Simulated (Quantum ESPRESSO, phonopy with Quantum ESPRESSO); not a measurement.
# NaF (Fm-3m): a volume series of phonon spectra, part 7 of 8

Aim: how the vibrations of NaF shift with volume, and the expansion that follows.

Measurements to reproduce:
- volume expansion coefficient 95.1 1e-6/K and heat capacity C_P per formula unit 46.9 J/mol/K near room temperature (given in “High-Throughput Prediction of Finite-Temperature Properties using the Quasi-Harmonic Approximation”, 2016, arXiv:1603.06924)
- volume expansion coefficient 102.6 1e-6/K near room temperature (given in “Descriptors for thermal expansion in solids”, 2017, arXiv:1701.03966)

Quantum ESPRESSO 7.5; DFT LDA, scalar-relativistic, plane waves, GBRV ultrasoft pseudopotentials.

So far. Step 12 (Lattice dynamics at this volume, k-mesh 8×8×8 …): The time given is that of the 2 pw.x runs on displaced cells behind this step. Step 13 (Ground state at this cell, V/V0 0.985): The run ends at a pressure of 0.96 GPa.

## (14) Born charges and dielectric tensor

In a polar crystal the Born charges and ε∞ give the long-range dipole term that a finite supercell misses. They are those of this k-mesh and were not tested on a denser one; where the gap is small they converge slowly, and the LO modes with them.

ph.in reads:

```
phonons
&INPUTPH
  prefix = 'x'
  outdir = './tmp'
  fildyn = 'x.dyn'
  tr2_ph = 1.0d-18
  epsil  = .true.
/
0.000000000 0.000000000 0.000000000
```

scf.in reads:

```
&CONTROL
  calculation = 'scf'
  prefix      = 'x'
  outdir      = './tmp'
  pseudo_dir  = './pseudo'
  tprnfor     = .true.
  tstress     = .true.
/
&SYSTEM
  ibrav       = 0
  nat         = 2
  ntyp        = 2
  ecutwfc     = 45.0
  ecutrho     = 270.0
  occupations = 'fixed'
  nbnd        = 10
/
&ELECTRONS
  conv_thr         = 1.0d-12
  mixing_beta      = 0.7
  electron_maxstep = 100
/
ATOMIC_SPECIES
 Na     22.9898  Na.upf
 F      18.9984  F.upf
CELL_PARAMETERS angstrom
     0.000000000    2.250133046    2.250133046
     2.250133046    0.000000000    2.250133046
     2.250133046    2.250133046    0.000000000
ATOMIC_POSITIONS crystal
 Na     0.000000000   0.000000000   0.000000000
 F      0.500000000   0.500000000   0.500000000
K_POINTS automatic
 8 8 8 0 0 0
```

The run is started by

```bash
OMP_NUM_THREADS=1 mpirun -n 8 ph.x -nk 8 -in ph.in > ph.out
```

Output:

```text
[banner, memory and clock lines left out]
Program PHONON v.7.5

     ./tmp/x.save/

     IMPORTANT: XC functional enforced from input :
     Exchange-correlation= PZ
                           (   1   1   0   0   0   0   0)
     Any further DFT definition will be discarded
     Please, verify this is what you really want

     G-vector sticks info

     Reading collected, re-writing distributed wavefunctions in ./tmp/

     Number and degeneracy of irreps per q-point
       N         xq(1)         xq(2)         xq(3)   N irreps
[...]
freq (    1) =      -0.265786 [THz] =      -8.865675 [cm-1]
     freq (    2) =      -0.265786 [THz] =      -8.865675 [cm-1]
     freq (    3) =      -0.265786 [THz] =      -8.865675 [cm-1]
     freq (    4) =       8.613643 [THz] =     287.320220 [cm-1]
     freq (    5) =       8.613643 [THz] =     287.320220 [cm-1]
     freq (    6) =       8.613643 [THz] =     287.320220 [cm-1]
 **************************************************************************

     Mode symmetry, O_h (m-3m)  point group:

     freq (   1-   3) =         -8.9  [cm-1]   --> T_1u G_15  G_4- I
     freq (   4-   6) =        287.3  [cm-1]   --> T_1u G_15  G_4- I
```

Wall time 5.7 s (8 MPI ranks of AMD EPYC 9R45, shared host).

The Born charges sum to zero within 0.0034 e; the rest is removed before use. Acoustic frequencies in this log differ from zero by the error of the sum rule, which ph.x does not impose.

## (15) A displaced supercell, k-mesh 4×4×4 (run 3)

One atom (for the harmonic constants) or a pair of atoms (for the cubic ones) is moved by a few hundredths of an ångström; the forces on all atoms give a column of force constants. The threshold is tight because the forces are small.

System of this step: NaF. The structure is orthorhombic, space group Imm2 (No. 44). The conventional cell has a = 6.364 Å, b = 9.001 Å, c = 6.364 Å, α = 90.00°, β = 90.00°, γ = 90.00°. Na has 6 F at 2.24 to 2.26 Å nearest. Nearest to Na lie 6 F at 2.25 Å. Na has 6 F at 2.25 Å nearest. Nearest to F lie 6 Na at 2.25 Å. Farther neighbours and most contacts between anions are not listed.

disp-00001.in reads:

```
&CONTROL
  calculation = 'scf'
  prefix      = 'x'
  outdir      = './tmp'
  pseudo_dir  = './pseudo'
  tprnfor     = .true.
  disk_io     = 'none'
/
&SYSTEM
  ibrav       = 0
  nat         = 16
  ntyp        = 2
  ecutwfc     = 45.0
  ecutrho     = 270.0
  occupations = 'fixed'
  nbnd        = 66
/
&ELECTRONS
  conv_thr         = 1.0d-11
  mixing_beta      = 0.7
  electron_maxstep = 100
/
ATOMIC_SPECIES
 Na     22.9898  Na.upf
 F      18.9984  F.upf
CELL_PARAMETERS angstrom
     0.000000000    4.500266092    4.500266092
     4.500266092    0.000000000    4.500266092
     4.500266092    4.500266092    0.000000000
ATOMIC_POSITIONS crystal
 Na     0.003142511   0.000000000   0.000000000
 Na     0.500000000   0.000000000   0.000000000
 Na     0.000000000   0.500000000   0.000000000
 Na     0.500000000   0.500000000   0.000000000
 Na     0.000000000   0.000000000   0.500000000
 Na     0.500000000   0.000000000   0.500000000
 Na     0.000000000   0.500000000   0.500000000
 Na     0.500000000   0.500000000   0.500000000
 F      0.250000000   0.250000000   0.250000000
 F      0.750000000   0.250000000   0.250000000
 F      0.250000000   0.750000000   0.250000000
 F      0.750000000   0.750000000   0.250000000
 F      0.250000000   0.250000000   0.750000000
 F      0.750000000   0.250000000   0.750000000
 F      0.250000000   0.750000000   0.750000000
 F      0.750000000   0.750000000   0.750000000
K_POINTS automatic
 4 4 4 0 0 0
```

The run is started by

```bash
OMP_NUM_THREADS=1 mpirun -n 4 pw.x -nk 4 -in disp-00001.in > disp-00001.out
```

Output:

```text
[banner, memory and clock lines left out]
Program PWSCF v.7.5

     Message from routine setup:
     using ibrav=0 with symmetry is DISCOURAGED, use correct ibrav instead

     G-vector sticks info

     bravais-lattice index     =            0
     lattice parameter (alat)  =      12.0269  a.u.
     unit-cell volume          =    1230.1021 (a.u.)^3
     number of atoms/cell      =           16
     number of atomic types    =            2
     number of electrons       =       128.00
[...]
atom    1 type  1   force =    -0.00000000   -0.00272881   -0.00272881
     atom    2 type  1   force =    -0.00000000    0.00073048    0.00073048
     atom    3 type  1   force =     0.00047826   -0.00009818    0.00025207
[...]
atom   15 type  2   force =     0.00000469    0.00013205    0.00013205
     atom   16 type  2   force =     0.00000256   -0.00007127   -0.00007127

     Total force =     0.004397     Total SCF correction =     0.000000
     Message from routine punch:
     Nothing written, as per user request (disk_io='none')
[key lines of the parts left out:]
!    total energy              =   -1151.45123429 Ry
convergence has been achieved in  13 iterations
```

Elapsed: 26 s, on 4 MPI ranks.

## (16) Phonons, k-mesh 8×8×8, supercell k mesh 4×4×4

This step: DFT LDA, scalar-relativistic, plane waves, GBRV ultrasoft pseudopotentials (phonopy with Quantum ESPRESSO 4.10.0 / 7.5).

Elapsed: 30 s, on 8 threads.

No mode is imaginary beyond numerical noise along the path. The highest zone-centre mode (no LO–TO term) moved by +3.6 % for a volume change of -1.5 %.

The time given is that of the 2 pw.x runs on displaced cells behind this step.

## (17) Self-consistent run, V/V0 1.03

A tight ground state at this cell gives the energy of this member; its pressure is the stress at this cutoff, which can carry an offset from the finite basis.

This step: DFT LDA, scalar-relativistic, plane waves, GBRV ultrasoft pseudopotentials (Quantum ESPRESSO 7.5).

System of this step: NaF. It takes space group Fm-3m (No. 225, cubic). The conventional cell has a = 4.568 Å, b = 4.568 Å, c = 4.568 Å, α = 90.00°, β = 90.00°, γ = 90.00°. Na has 6 F at 2.28 Å nearest. Nearest to F lie 6 Na at 2.28 Å. Farther neighbours and most contacts between anions are not listed.

Edit scf.in of step 14 so:

```diff
@@ -26,5 +26,5 @@
 CELL_PARAMETERS angstrom
-     0.000000000    2.250133046    2.250133046
-     2.250133046    0.000000000    2.250133046
-     2.250133046    2.250133046    0.000000000
+     0.000000000    2.283890068    2.283890068
+     2.283890068    0.000000000    2.283890068
+     2.283890068    2.283890068    0.000000000
 ATOMIC_POSITIONS crystal
```

The run is started by

```bash
OMP_NUM_THREADS=1 mpirun -n 8 pw.x -nk 8 -in scf.in > scf.out
```

Output:

```text
[banner, memory and clock lines left out]
Program PWSCF v.7.5

     Message from routine setup:
     using ibrav=0 with symmetry is DISCOURAGED, use correct ibrav instead

     G-vector sticks info

     bravais-lattice index     =            0
     lattice parameter (alat)  =       6.1036  a.u.
     unit-cell volume          =     160.7875 (a.u.)^3
     number of atoms/cell      =            2
     number of atomic types    =            2
     number of electrons       =        16.00
[...]
atom    2 type  2   force =    -0.00000000    0.00000000    0.00000000

     Total force =     0.000000     Total SCF correction =     0.000000

     Computing stress (Cartesian axis) and pressure

          total   stress  (Ry/bohr**3)                   (kbar)     P=      -16.97
  -0.00011533  -0.00000000  -0.00000000          -16.97       -0.00       -0.00
  -0.00000000  -0.00011533  -0.00000000           -0.00      -16.97       -0.00
  -0.00000000  -0.00000000  -0.00011533           -0.00       -0.00      -16.97

     XML data file, charge density, pseudopotentials, collected wavefunctions
[key lines of the parts left out:]
!    total energy              =    -143.93124837 Ry
convergence has been achieved in  11 iterations
```

Run time: 1.5 s. Hardware: 8 MPI ranks; 9.7 s of CPU time.

The run ends at a pressure of -1.70 GPa.

## (18) Zone-centre response

In a polar crystal the Born charges and ε∞ give the long-range dipole term that a finite supercell misses. They are those of this k-mesh and were not tested on a denser one; where the gap is small they converge slowly, and the LO modes with them.

ph.in is that of step 14.

scf.in is that of step 17.

The run is started by

```bash
OMP_NUM_THREADS=1 mpirun -n 8 ph.x -nk 8 -in ph.in > ph.out
```

Output:

```text
[banner, memory and clock lines left out]
Program PHONON v.7.5

     ./tmp/x.save/

     IMPORTANT: XC functional enforced from input :
     Exchange-correlation= PZ
                           (   1   1   0   0   0   0   0)
     Any further DFT definition will be discarded
     Please, verify this is what you really want

     G-vector sticks info

     Reading collected, re-writing distributed wavefunctions in ./tmp/

     Number and degeneracy of irreps per q-point
       N         xq(1)         xq(2)         xq(3)   N irreps
[...]
freq (    1) =      -0.417434 [THz] =     -13.924105 [cm-1]
     freq (    2) =      -0.417434 [THz] =     -13.924105 [cm-1]
     freq (    3) =      -0.417434 [THz] =     -13.924105 [cm-1]
     freq (    4) =       7.745023 [THz] =     258.346149 [cm-1]
     freq (    5) =       7.745023 [THz] =     258.346149 [cm-1]
     freq (    6) =       7.745023 [THz] =     258.346149 [cm-1]
 **************************************************************************

     Mode symmetry, O_h (m-3m)  point group:

     freq (   1-   3) =        -13.9  [cm-1]   --> T_1u G_15  G_4- I
     freq (   4-   6) =        258.3  [cm-1]   --> T_1u G_15  G_4- I
```

It took 7.2 s on 8 MPI ranks; 54 s of CPU time.

ε∞:

```
1.92 0.00 0.00
0.00 1.92 0.00
0.00 0.00 1.92
```

The Born charges sum to zero within 0.0033 e; the rest is removed before use. Acoustic frequencies in this log differ from zero by the error of the sum rule, which ph.x does not impose.

## (19) Forces on a displaced cell, k-mesh 4×4×4 (run 2)

One atom (for the harmonic constants) or a pair of atoms (for the cubic ones) is moved by a few hundredths of an ångström; the forces on all atoms give a column of force constants. The threshold is tight because the forces are small.

System of this step: NaF. Symmetry: Imm2, No. 44, orthorhombic system. Conventional cell: a = 6.460 Å, b = 9.136 Å, c = 6.460 Å, α = 90.00°, β = 90.00°, γ = 90.00°. Nearest to Na lie 6 F at 2.27 to 2.30 Å. Nearest to Na lie 6 F at 2.28 Å. F has 6 Na at 2.28 Å nearest. Farther neighbours and most contacts between anions are not listed.

Edit disp-00001.in of step 15 so:

```diff
@@ -26,7 +26,7 @@
 CELL_PARAMETERS angstrom
-     0.000000000    4.500266092    4.500266092
-     4.500266092    0.000000000    4.500266092
-     4.500266092    4.500266092    0.000000000
+     0.000000000    4.567780136    4.567780136
+     4.567780136    0.000000000    4.567780136
+     4.567780136    4.567780136    0.000000000
 ATOMIC_POSITIONS crystal
- Na     0.003142511   0.000000000   0.000000000
+ Na     0.003096063   0.000000000   0.000000000
  Na     0.500000000   0.000000000   0.000000000
```

The run is started by

```bash
OMP_NUM_THREADS=1 mpirun -n 4 pw.x -nk 4 -in disp-00001.in > disp-00001.out
```

Output:

```text
[banner, memory and clock lines left out]
Program PWSCF v.7.5

     Message from routine setup:
     using ibrav=0 with symmetry is DISCOURAGED, use correct ibrav instead

     G-vector sticks info

     bravais-lattice index     =            0
     lattice parameter (alat)  =      12.2073  a.u.
     unit-cell volume          =    1286.2997 (a.u.)^3
     number of atoms/cell      =           16
     number of atomic types    =            2
     number of electrons       =       128.00
[...]
atom    1 type  1   force =     0.00000000   -0.00234292   -0.00234292
     atom    2 type  1   force =    -0.00000000    0.00069238    0.00069238
     atom    3 type  1   force =     0.00045800   -0.00009109    0.00023425
[...]
atom   15 type  2   force =     0.00000323    0.00014347    0.00014347
     atom   16 type  2   force =     0.00000240   -0.00006871   -0.00006871

     Total force =     0.003785     Total SCF correction =     0.000000
     Message from routine punch:
     Nothing written, as per user request (disk_io='none')
[key lines of the parts left out:]
!    total energy              =   -1151.44992428 Ry
convergence has been achieved in  13 iterations
```

Elapsed: 26 s, on 4 MPI ranks.

## (20) Phonons, k-mesh 8×8×8, supercell k mesh 4×4×4 (run 2)

This step: DFT LDA, scalar-relativistic, plane waves, GBRV ultrasoft pseudopotentials (phonopy with Quantum ESPRESSO 4.10.0 / 7.5).

Wall time 27 s (8 threads).

No mode is imaginary beyond numerical noise along the path. The highest zone-centre mode (no LO–TO term) moved by -6.8 % for a volume change of +3.0 %.

The time given is that of the 2 pw.x runs on displaced cells behind this step.

## (21) Self-consistent run, V/V0 0.97

A tight ground state at this cell gives the energy of this member; its pressure is the stress at this cutoff, which can carry an offset from the finite basis.

This step: DFT LDA, scalar-relativistic, plane waves, GBRV ultrasoft pseudopotentials (Quantum ESPRESSO 7.5).

System of this step: NaF. The structure is cubic, space group Fm-3m (No. 225). Conventional cell: a = 4.477 Å, b = 4.477 Å, c = 4.477 Å, α = 90.00°, β = 90.00°, γ = 90.00°. Na has 6 F at 2.24 Å nearest. F has 6 Na at 2.24 Å nearest. Farther neighbours and most contacts between anions are not listed.

Edit scf.in of step 18 so:

```diff
@@ -26,5 +26,5 @@
 CELL_PARAMETERS angstrom
-     0.000000000    2.283890068    2.283890068
-     2.283890068    0.000000000    2.283890068
-     2.283890068    2.283890068    0.000000000
+     0.000000000    2.238652576    2.238652576
+     2.238652576    0.000000000    2.238652576
+     2.238652576    2.238652576    0.000000000
 ATOMIC_POSITIONS crystal
```

The run is started by

```bash
OMP_NUM_THREADS=1 mpirun -n 8 pw.x -nk 8 -in scf.in > scf.out
```

Output:

```text
[banner, memory and clock lines left out]
Program PWSCF v.7.5

     Message from routine setup:
     using ibrav=0 with symmetry is DISCOURAGED, use correct ibrav instead

     G-vector sticks info

     bravais-lattice index     =            0
     lattice parameter (alat)  =       5.9827  a.u.
     unit-cell volume          =     151.4212 (a.u.)^3
     number of atoms/cell      =            2
     number of atomic types    =            2
     number of electrons       =        16.00
[...]
atom    2 type  2   force =     0.00000000   -0.00000000   -0.00000000

     Total force =     0.000000     Total SCF correction =     0.000000

     Computing stress (Cartesian axis) and pressure

          total   stress  (Ry/bohr**3)                   (kbar)     P=       20.10
   0.00013665  -0.00000000  -0.00000000           20.10       -0.00       -0.00
  -0.00000000   0.00013665  -0.00000000           -0.00       20.10       -0.00
  -0.00000000  -0.00000000   0.00013665           -0.00       -0.00       20.10

     XML data file, charge density, pseudopotentials, collected wavefunctions
[key lines of the parts left out:]
!    total energy              =    -143.93116843 Ry
convergence has been achieved in  11 iterations
```

It took 1.3 s on 8 MPI ranks.

The run ends at a pressure of 2.01 GPa.

## (22) Born charges and dielectric tensor

In a polar crystal the Born charges and ε∞ give the long-range dipole term that a finite supercell misses. They are those of this k-mesh and were not tested on a denser one; where the gap is small they converge slowly, and the LO modes with them.

ph.in is that of step 18.

scf.in is that of step 21.

The run is started by

```bash
OMP_NUM_THREADS=1 mpirun -n 8 ph.x -nk 8 -in ph.in > ph.out
```

Output:

```text
[banner, memory and clock lines left out]
Program PHONON v.7.5

     ./tmp/x.save/

     IMPORTANT: XC functional enforced from input :
     Exchange-correlation= PZ
                           (   1   1   0   0   0   0   0)
     Any further DFT definition will be discarded
     Please, verify this is what you really want

     G-vector sticks info

     Reading collected, re-writing distributed wavefunctions in ./tmp/

     Number and degeneracy of irreps per q-point
       N         xq(1)         xq(2)         xq(3)   N irreps
[...]
freq (    1) =       0.164779 [THz] =       5.496442 [cm-1]
     freq (    2) =       0.164779 [THz] =       5.496442 [cm-1]
     freq (    3) =       0.164779 [THz] =       5.496442 [cm-1]
     freq (    4) =       8.923497 [THz] =     297.655827 [cm-1]
     freq (    5) =       8.923497 [THz] =     297.655827 [cm-1]
     freq (    6) =       8.923497 [THz] =     297.655827 [cm-1]
 **************************************************************************

     Mode symmetry, O_h (m-3m)  point group:

     freq (   1-   3) =          5.5  [cm-1]   --> T_1u G_15  G_4- I
     freq (   4-   6) =        297.7  [cm-1]   --> T_1u G_15  G_4- I
```

It took 5.5 s on 8 MPI ranks; 41 s of CPU time.

ε∞:

```
1.93 0.00 0.00
0.00 1.93 0.00
0.00 0.00 1.93
```

The Born charges sum to zero within 0.0035 e; the rest is removed before use. Acoustic frequencies in this log differ from zero by the error of the sum rule, which ph.x does not impose.

## (23) Forces on a displaced cell, k-mesh 4×4×4 (run 3)

One atom (for the harmonic constants) or a pair of atoms (for the cubic ones) is moved by a few hundredths of an ångström; the forces on all atoms give a column of force constants. The threshold is tight because the forces are small.

System of this step: NaF. The structure is orthorhombic, space group Imm2 (No. 44). The conventional cell has a = 6.332 Å, b = 8.955 Å, c = 6.332 Å, α = 90.00°, β = 90.00°, γ = 90.00°. Na has 6 F at 2.22 to 2.25 Å nearest. Nearest to Na lie 6 F at 2.24 Å. Na has 6 F at 2.24 Å nearest. Nearest to F lie 6 Na at 2.24 Å. Farther neighbours and most contacts between anions are not listed.

Edit disp-00001.in of step 19 so:

```diff
@@ -26,7 +26,7 @@
 CELL_PARAMETERS angstrom
-     0.000000000    4.567780136    4.567780136
-     4.567780136    0.000000000    4.567780136
-     4.567780136    4.567780136    0.000000000
+     0.000000000    4.477305151    4.477305151
+     4.477305151    0.000000000    4.477305151
+     4.477305151    4.477305151    0.000000000
 ATOMIC_POSITIONS crystal
- Na     0.003096063   0.000000000   0.000000000
+ Na     0.003158627   0.000000000   0.000000000
  Na     0.500000000   0.000000000   0.000000000
```

The run is started by

```bash
OMP_NUM_THREADS=1 mpirun -n 4 pw.x -nk 4 -in disp-00001.in > disp-00001.out
```

Output:

```text
[banner, memory and clock lines left out]
Program PWSCF v.7.5

     Message from routine setup:
     using ibrav=0 with symmetry is DISCOURAGED, use correct ibrav instead

     G-vector sticks info

     bravais-lattice index     =            0
     lattice parameter (alat)  =      11.9655  a.u.
     unit-cell volume          =    1211.3696 (a.u.)^3
     number of atoms/cell      =           16
     number of atomic types    =            2
     number of electrons       =       128.00
[...]
atom    1 type  1   force =    -0.00000000   -0.00287445   -0.00287445
     atom    2 type  1   force =    -0.00000000    0.00074424    0.00074424
     atom    3 type  1   force =     0.00048550   -0.00010069    0.00025857
[...]
atom   15 type  2   force =     0.00000526    0.00012762    0.00012762
     atom   16 type  2   force =     0.00000261   -0.00007224   -0.00007224

     Total force =     0.004632     Total SCF correction =     0.000001
     Message from routine punch:
     Nothing written, as per user request (disk_io='none')
[key lines of the parts left out:]
!    total energy              =   -1151.44926750 Ry
convergence has been achieved in  12 iterations
```

Run time: 23 s. Hardware: 4 MPI ranks.

(Continued in part 8 of 8.)

[Logs are printed without paths, hosts, clocks, repeated set-up lines and the standing remarks that a program may print on its own settings, such as how far it seeks lower states.]

[Hosts, paths, dates, database ids (printed as entryN), source tags and the programs' standing remarks are cut or masked in the printed files.]

[A step with changed settings may run another functional than the one named; its input shows which.]

[Of the runs on displaced cells, only some may be shown.]
